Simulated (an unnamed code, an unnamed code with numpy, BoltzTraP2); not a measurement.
# How the level of theory moves the band edges of MgO (Periclase)

Aim: how much do the gap and the masses of MgO (Periclase) depend on the level of theory, and what does each level cost?

Program: the unnamed code. Level of theory: DFT PBEsol, scalar-relativistic, plane waves, PAW, in the first sound run; inputs show where later runs differ. Results are calculated unless marked as measured.

The experiments to compare with:

For MgO, rocksalt (bulk crystal), “Electronic structure of alkaline earth and post-transition metal oxides” (2009, arxiv:0908.1581) quotes earlier work: band gap (literature experimental gap) 7.83 eV [Literature value based on experiment; other listed experimental values range from 7.7 to …].

This is a report of a sequence of runs, with most program output left out.

The database entry behind the starting cell differs from later determinations by our own check (about 0.1 % long), so it need not match the best structure at ambient conditions.

### Step 1. The starting structure

It takes space group Fm-3m (No. 225, cubic). Conventional cell: a = 4.217 Å, b = 4.217 Å, c = 4.217 Å, α = 90.00°, β = 90.00°, γ = 90.00°. Mg has 6 O at 2.11 Å nearest. O has 6 Mg at 2.11 Å nearest. Farther neighbours and most contacts between anions are not listed.

### Step 2. Run at the given cell

The cell keeps its given size, so that the results do not carry the functional's error in volume. Symmetry or small forces leave the ions in place.

The input, input.yaml:

```yaml
crystal:
  lattice:
    - [0.0, 2.1085, 2.1085]
    - [2.1085, 0.0, 2.1085]
    - [2.1085, 2.1085, 0.0]
  atoms:
    - { symbol: Mg, position: [0.0, 0.0, 0.0] }
    - { symbol: O, position: [0.5, 0.5, 0.5] }
kpoints:
  mp_grid: { grid: [10, 10, 10] }
hamiltonian:
  xc: pbesol
scf:
  occupations: { method: gaussian, width: 0.02 }
output:
  forces: true
  stress: true
  eigenvalues: true
  populations: true
  write_density: true
  write_potential: true
  elf: true
  volumetric_format: npy
```

Run with:

```bash
dft run input.yaml --threads 4 --pin off --max-ram 9216MiB --backend cpu --events-out ev --progress --plain --runs-dir out
```

The job ended after 0.42 s (4 threads of Arm Neoverse V2, shared host; peak memory 0.26 GiB; 1.2 s of CPU time).

This step gave:

- free energy: -2475.8714 eV
- pressure: -0.3211 GPa
- energy per atom: -1237.9357 eV
- volume per atom: 9.374 Å³
- VBM k: 0, 0, 0
- CBM k: 0, 0, 0
- gap on the ground-state mesh: 4.600 eV
- direct gap on the ground-state mesh: 4.600 eV

At this level the gap is 4.60 eV on the k-mesh of the self-consistent run, which can miss the band edges.

### Step 3. Effective masses

The curvature is taken from levels at small steps around each extremum, in 13 directions and at two step lengths.

input.yaml, the sections that differ from step 2:

```yaml
scf:
  occupations: { method: gaussian, width: 0.01 }
  n_extra_bands: 8
output:
  eigenvalues: true
  eigenstates:
    kpoints:
      - [0.0, 0.0, 0.0]
      - [0.0, 0.002684626, 0.002684626]
      - [0.002684626, 0.0, 0.002684626]
      - [0.002684626, 0.002684626, 0.0]
      - [0.001898317, 0.001898317, 0.003796634]
      - [-0.001898317, 0.001898317, 0.0]
      - [0.001898317, 0.003796634, 0.001898317]
      - [-0.001898317, 0.0, 0.001898317]
      [... 98 more points cut here ...]
checkpoint:
  read: start.run
  write: ck
  compress: false
  write_wavefunctions: false
  write_every: 100000
# crystal, kpoints, hamiltonian: as in step 2
```

The job ended after 0.66 s (4 threads; peak memory 0.25 GiB; 2 s of CPU time).

Numbers from this step:

| Quantity | Value |
| --- | --- |
| gap | 4.600 eV |
| least direct gap at the extrema | 4.600 eV |

Principal masses from central differences at 0.008 and 0.03 1/Å; none where several bands meet, where no mass tensor could be fitted or where the gap at the point is too small for a parabola. Band extrema:

```csv
band,point,k1,k2,k3,valleys in the zone,degeneracy,E - E_VBM (eV),direct gap there (eV),m1 (m_e),m2 (m_e),m3 (m_e),DOS mass of one valley (m_e),conductivity mass (m_e),non-parabolicity (1/eV)
conduction,Γ,0,0,0,1,1,4.6,4.6,0.34,0.34,0.34,0.34,0.34,-
valence,Γ,0,0,0,1,3,0,4.6,-,-,-,-,-,-
```

The refined gap is 4.600 eV, within a few meV of the value on the ground-state mesh. The valence top is threefold here, which spin–orbit coupling would split.

### Step 4. Ground state, BLYP

This step: DFT BLYP, scalar-relativistic, plane waves, PAW (unnamed code).

input.yaml, the sections that differ from step 3:

```yaml
hamiltonian:
  xc: blyp
scf:
  occupations: { method: gaussian, width: 0.01 }
output:
  forces: true
  stress: true
  eigenvalues: true
  populations: true
  write_density: true
  write_potential: true
  elf: true
  volumetric_format: npy
# crystal, kpoints: as in step 3
# checkpoint: removed
```

It took 0.44 s on 4 threads; peak memory 0.26 GiB; 1.2 s of CPU time.

Numbers from this step:

* free energy: -2499.4020 eV
* pressure: 6.281 GPa
* energy per atom: -1249.7010 eV
* gap on the ground-state mesh: 4.986 eV
* direct gap on the ground-state mesh: 4.986 eV

Against step 2 (now BLYP and smearing width 0.01 eV), the gap on the ground-state mesh goes from 4.60 to 4.99 eV.

### Step 5. Effective masses, BLYP

The geometry of step 3 again, with the functional changed.

input.yaml, the sections that differ from step 4:

```yaml
scf:
  occupations: { method: gaussian, width: 0.01 }
  n_extra_bands: 8
output:
  eigenvalues: true
  eigenstates:
    kpoints:
      - [0.0, 0.0, 0.0]
      - [0.0, 0.002684626, 0.002684626]
      - [0.002684626, 0.0, 0.002684626]
      - [0.002684626, 0.002684626, 0.0]
      - [0.001898317, 0.001898317, 0.003796634]
      - [-0.001898317, 0.001898317, 0.0]
      - [0.001898317, 0.003796634, 0.001898317]
      - [-0.001898317, 0.0, 0.001898317]
      [... 98 more points cut here ...]
checkpoint:
  read: start.run
  write: ck
  compress: false
  write_wavefunctions: false
  write_every: 100000
# crystal, kpoints, hamiltonian: as in step 4
```

Total energies of two functionals don't compare.

The job ended after 0.62 s (4 threads; peak memory 0.25 GiB).

Numbers from this step:

```yaml
gap: 4.986 eV
least_direct_gap_at_the_extrema: 4.986 eV
```

Principal masses from central differences at 0.008 and 0.03 1/Å; none where several bands meet, where no mass tensor could be fitted or where the gap at the point is too small for a parabola. Band extrema:

```csv
band,point,k1,k2,k3,valleys in the zone,degeneracy,E - E_VBM (eV),direct gap there (eV),m1 (m_e),m2 (m_e),m3 (m_e),DOS mass of one valley (m_e),conductivity mass (m_e),non-parabolicity (1/eV)
conduction,Γ,0,0,0,1,1,4.986,4.986,0.364,0.364,0.364,0.364,0.364,-
valence,Γ,0,0,0,1,3,0,4.986,-,-,-,-,-,-
```

The gap goes from 4.60 eV at the first level to 4.99 eV.

### Step 6. Self-consistent run, r2SCAN

The same cell under r2SCAN, with the cutoff that its files recommend.

This step: DFT r2SCAN, scalar-relativistic, plane waves, PAW (unnamed code).

input.yaml, the sections that differ from step 5:

```yaml
hamiltonian:
  xc: r2scan
scf:
  occupations: { method: gaussian, width: 0.01 }
output:
  forces: true
  stress: true
  eigenvalues: true
  populations: true
# crystal, kpoints: as in step 5
# checkpoint: removed
```

Elapsed: 0.75 s, on 4 threads; peak memory 0.32 GiB.

This step gave:

| Item | Value |
| --- | --- |
| free energy | -2498.3342 eV |
| pressure | -1.464 GPa |
| energy per atom | -1249.1671 eV |
| gap on the ground-state mesh | 5.593 eV |
| direct gap on the ground-state mesh | 5.593 eV |

Between step 4 and this run (r2SCAN and cutoff 500 eV) the value for the gap on the ground-state mesh moves from 4.99 eV to 5.59 eV.

### Step 7. Curvature at the band edges, r2SCAN

The geometry of step 5 again, with the functional and the cutoff changed.

input.yaml, the sections that differ from step 6:

```yaml
scf:
  occupations: { method: gaussian, width: 0.01 }
  n_extra_bands: 8
output:
  eigenvalues: true
  eigenstates:
    kpoints:
      - [0.0, 0.0, 0.0]
      - [0.0, 0.002684626, 0.002684626]
      - [0.002684626, 0.0, 0.002684626]
      - [0.002684626, 0.002684626, 0.0]
      - [0.001898317, 0.001898317, 0.003796634]
      - [-0.001898317, 0.001898317, 0.0]
      - [0.001898317, 0.003796634, 0.001898317]
      - [-0.001898317, 0.0, 0.001898317]
      [... 98 more points cut here ...]
checkpoint:
  read: start.run
  write: ck
  compress: false
  write_wavefunctions: false
  write_every: 100000
# crystal, kpoints, hamiltonian: as in step 6
```

The cutoff isn't typed and follows the default for these files.

Elapsed: 1.1 s, on 4 threads; peak memory 0.29 GiB.

This step gave:

| Quantity | Value |
| --- | --- |
| gap | 5.593 eV |
| least direct gap at the extrema | 5.593 eV |

Principal masses from central differences at 0.008 and 0.03 1/Å; none where several bands meet, where no mass tensor could be fitted or where the gap at the point is too small for a parabola. Band extrema:

```csv
band,point,k1,k2,k3,valleys in the zone,degeneracy,E - E_VBM (eV),direct gap there (eV),m1 (m_e),m2 (m_e),m3 (m_e),DOS mass of one valley (m_e),conductivity mass (m_e),non-parabolicity (1/eV)
conduction,Γ,0,0,0,1,1,5.593,5.593,0.362,0.362,0.362,0.362,0.362,-
valence,Γ,0,0,0,1,3,0,5.593,-,-,-,-,-,-
```

The gap goes from 4.60 eV at the first level to 5.59 eV.

### Step 8. Self-consistent run, PBE

This step: DFT PBE, scalar-relativistic, plane waves, PAW (unnamed code).

input.yaml, the sections that differ from step 7:

```yaml
hamiltonian:
  xc: pbe
scf:
  occupations: { method: gaussian, width: 0.01 }
output:
  forces: true
  stress: true
  eigenvalues: true
  populations: true
# crystal, kpoints: as in step 7
# checkpoint: removed
```

Run time: 0.37 s. Hardware: 4 threads; peak memory 0.26 GiB.

Numbers from this step:

| Item | Value |
| --- | --- |
| free energy | -2494.1328 eV |
| pressure | 4.096 GPa |
| energy per atom | -1247.0664 eV |
| gap on the ground-state mesh | 4.709 eV |
| direct gap on the ground-state mesh | 4.709 eV |

Against step 6 (now PBE and cutoff 420 eV), the gap on the ground-state mesh goes from 5.59 to 4.71 eV.

### Step 9. Curvature at the band edges, PBE

The geometry of step 7 again, with the functional and the cutoff changed.

input.yaml, the sections that differ from step 8:

```yaml
scf:
  occupations: { method: gaussian, width: 0.01 }
  n_extra_bands: 8
output:
  eigenvalues: true
  eigenstates:
    kpoints:
      - [0.0, 0.0, 0.0]
      - [0.0, 0.002684626, 0.002684626]
      - [0.002684626, 0.0, 0.002684626]
      - [0.002684626, 0.002684626, 0.0]
      - [0.001898317, 0.001898317, 0.003796634]
      - [-0.001898317, 0.001898317, 0.0]
      - [0.001898317, 0.003796634, 0.001898317]
      - [-0.001898317, 0.0, 0.001898317]
      [... 98 more points cut here ...]
checkpoint:
  read: start.run
  write: ck
  compress: false
  write_wavefunctions: false
  write_every: 100000
# crystal, kpoints, hamiltonian: as in step 8
```

Wall time 0.63 s (4 threads); peak memory 0.24 GiB.

This step gave:

```
gap                             : 4.709 eV
least direct gap at the extrema : 4.709 eV
```

Principal masses from central differences at 0.008 and 0.03 1/Å; none where several bands meet, where no mass tensor could be fitted or where the gap at the point is too small for a parabola. Band extrema:

```csv
band,point,k1,k2,k3,valleys in the zone,degeneracy,E - E_VBM (eV),direct gap there (eV),m1 (m_e),m2 (m_e),m3 (m_e),DOS mass of one valley (m_e),conductivity mass (m_e),non-parabolicity (1/eV)
conduction,Γ,0,0,0,1,1,4.709,4.709,0.345,0.345,0.345,0.345,0.345,-
valence,Γ,0,0,0,1,3,0,4.709,-,-,-,-,-,-
```

The gap goes from 4.60 eV at the first level to 4.71 eV.

### Step 10. Self-consistent run, LDA

The same cell under LDA, so that only the level of theory changes.

This step: DFT LDA, scalar-relativistic, plane waves, PAW (unnamed code).

input.yaml, the sections that differ from step 9:

```yaml
hamiltonian:
  xc: lda
scf:
  occupations: { method: gaussian, width: 0.01 }
output:
  forces: true
  stress: true
  eigenvalues: true
  populations: true
  write_density: true
  write_potential: true
  elf: true
  volumetric_format: npy
# crystal, kpoints: as in step 9
# checkpoint: removed
```

Elapsed: 0.4 s, on 4 threads; peak memory 0.26 GiB; 1.1 s of CPU time.

This step gave:

```
free energy                         : -2460.0495 eV
pressure                            : -6.567 GPa
energy per atom                     : -1230.0247 eV
gap on the ground-state mesh        : 4.623 eV
direct gap on the ground-state mesh : 4.623 eV
```

Against step 4 (now LDA), the gap on the ground-state mesh goes from 4.99 to 4.62 eV.

### Step 11. Effective masses, LDA

Against step 9, at the same geometry, the functional changes.

input.yaml, the sections that differ from step 10:

```yaml
scf:
  occupations: { method: gaussian, width: 0.01 }
  n_extra_bands: 8
output:
  eigenvalues: true
  eigenstates:
    kpoints:
      - [0.0, 0.0, 0.0]
      - [0.0, 0.002684626, 0.002684626]
      - [0.002684626, 0.0, 0.002684626]
      - [0.002684626, 0.002684626, 0.0]
      - [0.001898317, 0.001898317, 0.003796634]
      - [-0.001898317, 0.001898317, 0.0]
      - [0.001898317, 0.003796634, 0.001898317]
      - [-0.001898317, 0.0, 0.001898317]
      [... 98 more points cut here ...]
checkpoint:
  read: start.run
  write: ck
  compress: false
  write_wavefunctions: false
  write_every: 100000
# crystal, kpoints, hamiltonian: as in step 10
```

Run time: 0.6 s. Hardware: 4 threads; peak memory 0.24 GiB; 1.8 s of CPU time.

Numbers from this step:

```yaml
gap: 4.622 eV
least_direct_gap_at_the_extrema: 4.622 eV
```

Principal masses from central differences at 0.008 and 0.03 1/Å; none where several bands meet, where no mass tensor could be fitted or where the gap at the point is too small for a parabola. Band extrema:

```csv
band,point,k1,k2,k3,valleys in the zone,degeneracy,E - E_VBM (eV),direct gap there (eV),m1 (m_e),m2 (m_e),m3 (m_e),DOS mass of one valley (m_e),conductivity mass (m_e),non-parabolicity (1/eV)
conduction,Γ,0,0,0,1,1,4.622,4.622,0.346,0.346,0.346,0.346,0.346,-
valence,Γ,0,0,0,1,3,0,4.622,-,-,-,-,-,-
```

The gap goes from 4.60 eV at the first level to 4.62 eV.

### Step 12. The levels side by side

This step: a comparison of the levels above (unnamed code with numpy post-processing).

Conductivity masses. Electrons: from the curvature at the edge. Holes: thermal values at 300 K, over all valleys and branches. CPU times add up the ground-state, band and mass runs of each level on shared hosts; where the first level's ground state is a relaxation, they do not compare like with like.

```csv
level,gap (eV),VBM,CBM,electron conductivity mass (mₑ),hole conductivity mass (mₑ),CPU (s)
"PBEsol, PAW",4.600,Γ,Γ,0.34,2.25,8
"BLYP, PAW",4.986,Γ,Γ,0.364,2.33,8
"r2SCAN, PAW",5.593,Γ,Γ,0.362,2.25,14
"PBE, PAW",4.709,Γ,Γ,0.345,2.29,8
"LDA, PAW",4.622,Γ,Γ,0.346,2.24,7
```

### Step 13. Summary of results

```
PBEsol, PAW : gap 4.60 eV, Γ to Γ, electron conductivity mass 0.34 mₑ
BLYP, PAW   : gap 4.99 eV, Γ to Γ, electron conductivity mass 0.364 mₑ
r2SCAN, PAW : gap 5.59 eV, Γ to Γ, electron conductivity mass 0.362 mₑ
PBE, PAW    : gap 4.71 eV, Γ to Γ, electron conductivity mass 0.345 mₑ
LDA, PAW    : gap 4.62 eV, Γ to Γ, electron conductivity mass 0.346 mₑ
```

The electron mass moves less than the gap (0.34 to 0.36 mₑ), so the choice among these levels matters little for it. At the common cell the levels leave pressures from -6.6 to 6.3 GPa; each relaxed on its own would give another gap. Every level here is semilocal, and such functionals tend to give gaps that are too small, so their spread is no measure of the error. All levels share one cell, so the differences come from the level of theory, with the cutoffs and files that go with it.

Calculation against experiment:

| quantity | measured | PBEsol | BLYP | r2SCAN | PBE | LDA |
| --- | --- | --- | --- | --- | --- | --- |
| band gap (least gap) (eV) | 7.83 | 4.60 (-3.23 eV) | 4.99 (-2.84 eV) | 5.59 (-2.24 eV) | 4.71 (-3.12 eV) | 4.62 (-3.21 eV) |

Measured values from arxiv:0908.1581 (2009).

**Verdict.** For the band gap, of the levels listed nearest comes r2SCAN (-2.24 eV, a clear miss) and farthest PBEsol (-3.23 eV, a clear miss). Local and semilocal functionals usually give gaps below the measured ones. Zero-point and thermal motion shift the measured gap. No cell relaxation is part of this session.

[Launcher and loader lines and one remark on files are left out of these logs.]

[Logs are printed without paths, hosts, clocks, repeated set-up lines and the standing remarks that a program may print on its own settings, such as how far it seeks lower states.]

[Hosts, paths, dates, database ids (printed as entryN), source tags and the programs' standing remarks are cut or masked in the printed files.]
